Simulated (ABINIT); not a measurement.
Related calculations, starting from ZnSe (Stilleite).

The structure is cubic, space group F-43m (No. 216). Conventional cell: a = 5.668 Å, b = 5.668 Å, c = 5.668 Å, α = 90.00°, β = 90.00°, γ = 90.00°. Nearest to Zn lie 4 Se at 2.45 Å. Nearest to Se lie 4 Zn at 2.45 Å. Farther neighbours and most contacts between anions are not listed.

```
Zn Se
1.0
     0.00000    2.83380    2.83380
     2.83380    0.00000    2.83380
     2.83380    2.83380    0.00000
Zn Se
1 1
Direct
  0.00000 0.00000 0.00000
  0.25000 0.25000 0.25000
```

The cell and positions come from the Crystallography Open Database and are kept as given unless a step says otherwise.

One G0W0 run on LDA (4×4×4 mesh, 119 bands, screening to 130.6 eV, Godby-Needs plasmon pole) corrected all points of the mesh. The rows give the highest filled level at some of them and its correction, each set counted from its own valence top. Program: ABINIT 10.8.3.

```tsv
k point	LDA level (eV)	correction (eV)
(-0.250, 0.500, 0.250)	-2.695	-0.214
(0.500, 0.500, 0.000)	-2.199	-0.201
(0.500, 0.250, 0.000)	-1.602	-0.152
(0.250, 0.250, 0.000)	-1.261	-0.122
(0.250, 0.000, 0.000)	-0.4803	-0.046
Γ	0	0.000
```

Question: Fit the values against the LDA level by a straight line and predict the withheld point, (-0.250, 0.250, 0.000) (LDA level = -0.9162). How good is the prediction?

Least squares: the means are x = -1.373 and y = -0.123 eV; Σ(x − x̄)(y − ȳ) = 0.4296 and Σ(x − x̄)² = 5.176, so the slope is 0.08299.

correction: -0.009 +0.0830 x eV, with an r.m.s. residual of 0.011 eV. It predicts -0.085 eV; the run gave -0.086 eV, a miss of −0.001 eV, 0 % of the range of the series. The miss is well under the scatter of the fit, which is partly luck.

A rigid shift has slope zero. Here the highest filled band is stretched by 8.3 %, and over these points the correction spans 0.21 eV.

Limits: not at the basis limit; no spin-orbit coupling; coarse k mesh.

Wall times in the study that this comes from, which may hold more runs than are used here (ABINIT, LDA, ZnSe, 2 atoms, cutoff 48 Ha), all on 4 MPI ranks of Arm Neoverse V2, shared host:

| run | k-mesh | bands | screening cutoff | frequencies | wall time |
| --- | --- | --- | --- | --- | --- |
| SCF | 6×6×6 | – | – | – | 22 s |
| states at fixed density | 4×4×4 | 129 | – | – | 36 s |
| screening | 4×4×4 | 119 | 4.8 Ha | plasmon pole | 43 s |
| G0W0 self-energy | 4×4×4 | 119 | 4.8 Ha | plasmon pole | 2.3 min |

Each time is that of one step. Some steps read the files of earlier runs, which need not all be listed here.

[Paths, hosts, dates, memory and timing lines, banners, echoed tables and standing remarks are left out of the program output.]

[Logs are printed without paths, hosts, clocks, repeated set-up lines and the standing remarks that a program may print on its own settings, such as how far it seeks lower states.]

[Runs of the session that timed out or met a known fault of the program may be left out.]

[Hosts, paths, dates, database ids (printed as entryN), source tags and the programs' standing remarks are cut or masked in the printed files.]

[G0W0 gaps are taken among the corrected bands and points alone; a level outside them can change the order at an edge.]

[Where the unnamed code stands beside ABINIT at settings called matched, ABINIT's density can come from a denser mesh and the files from another edition; pairs whose starting gaps differed by over 0.03 eV were left out, so agreement reads better than it is.]
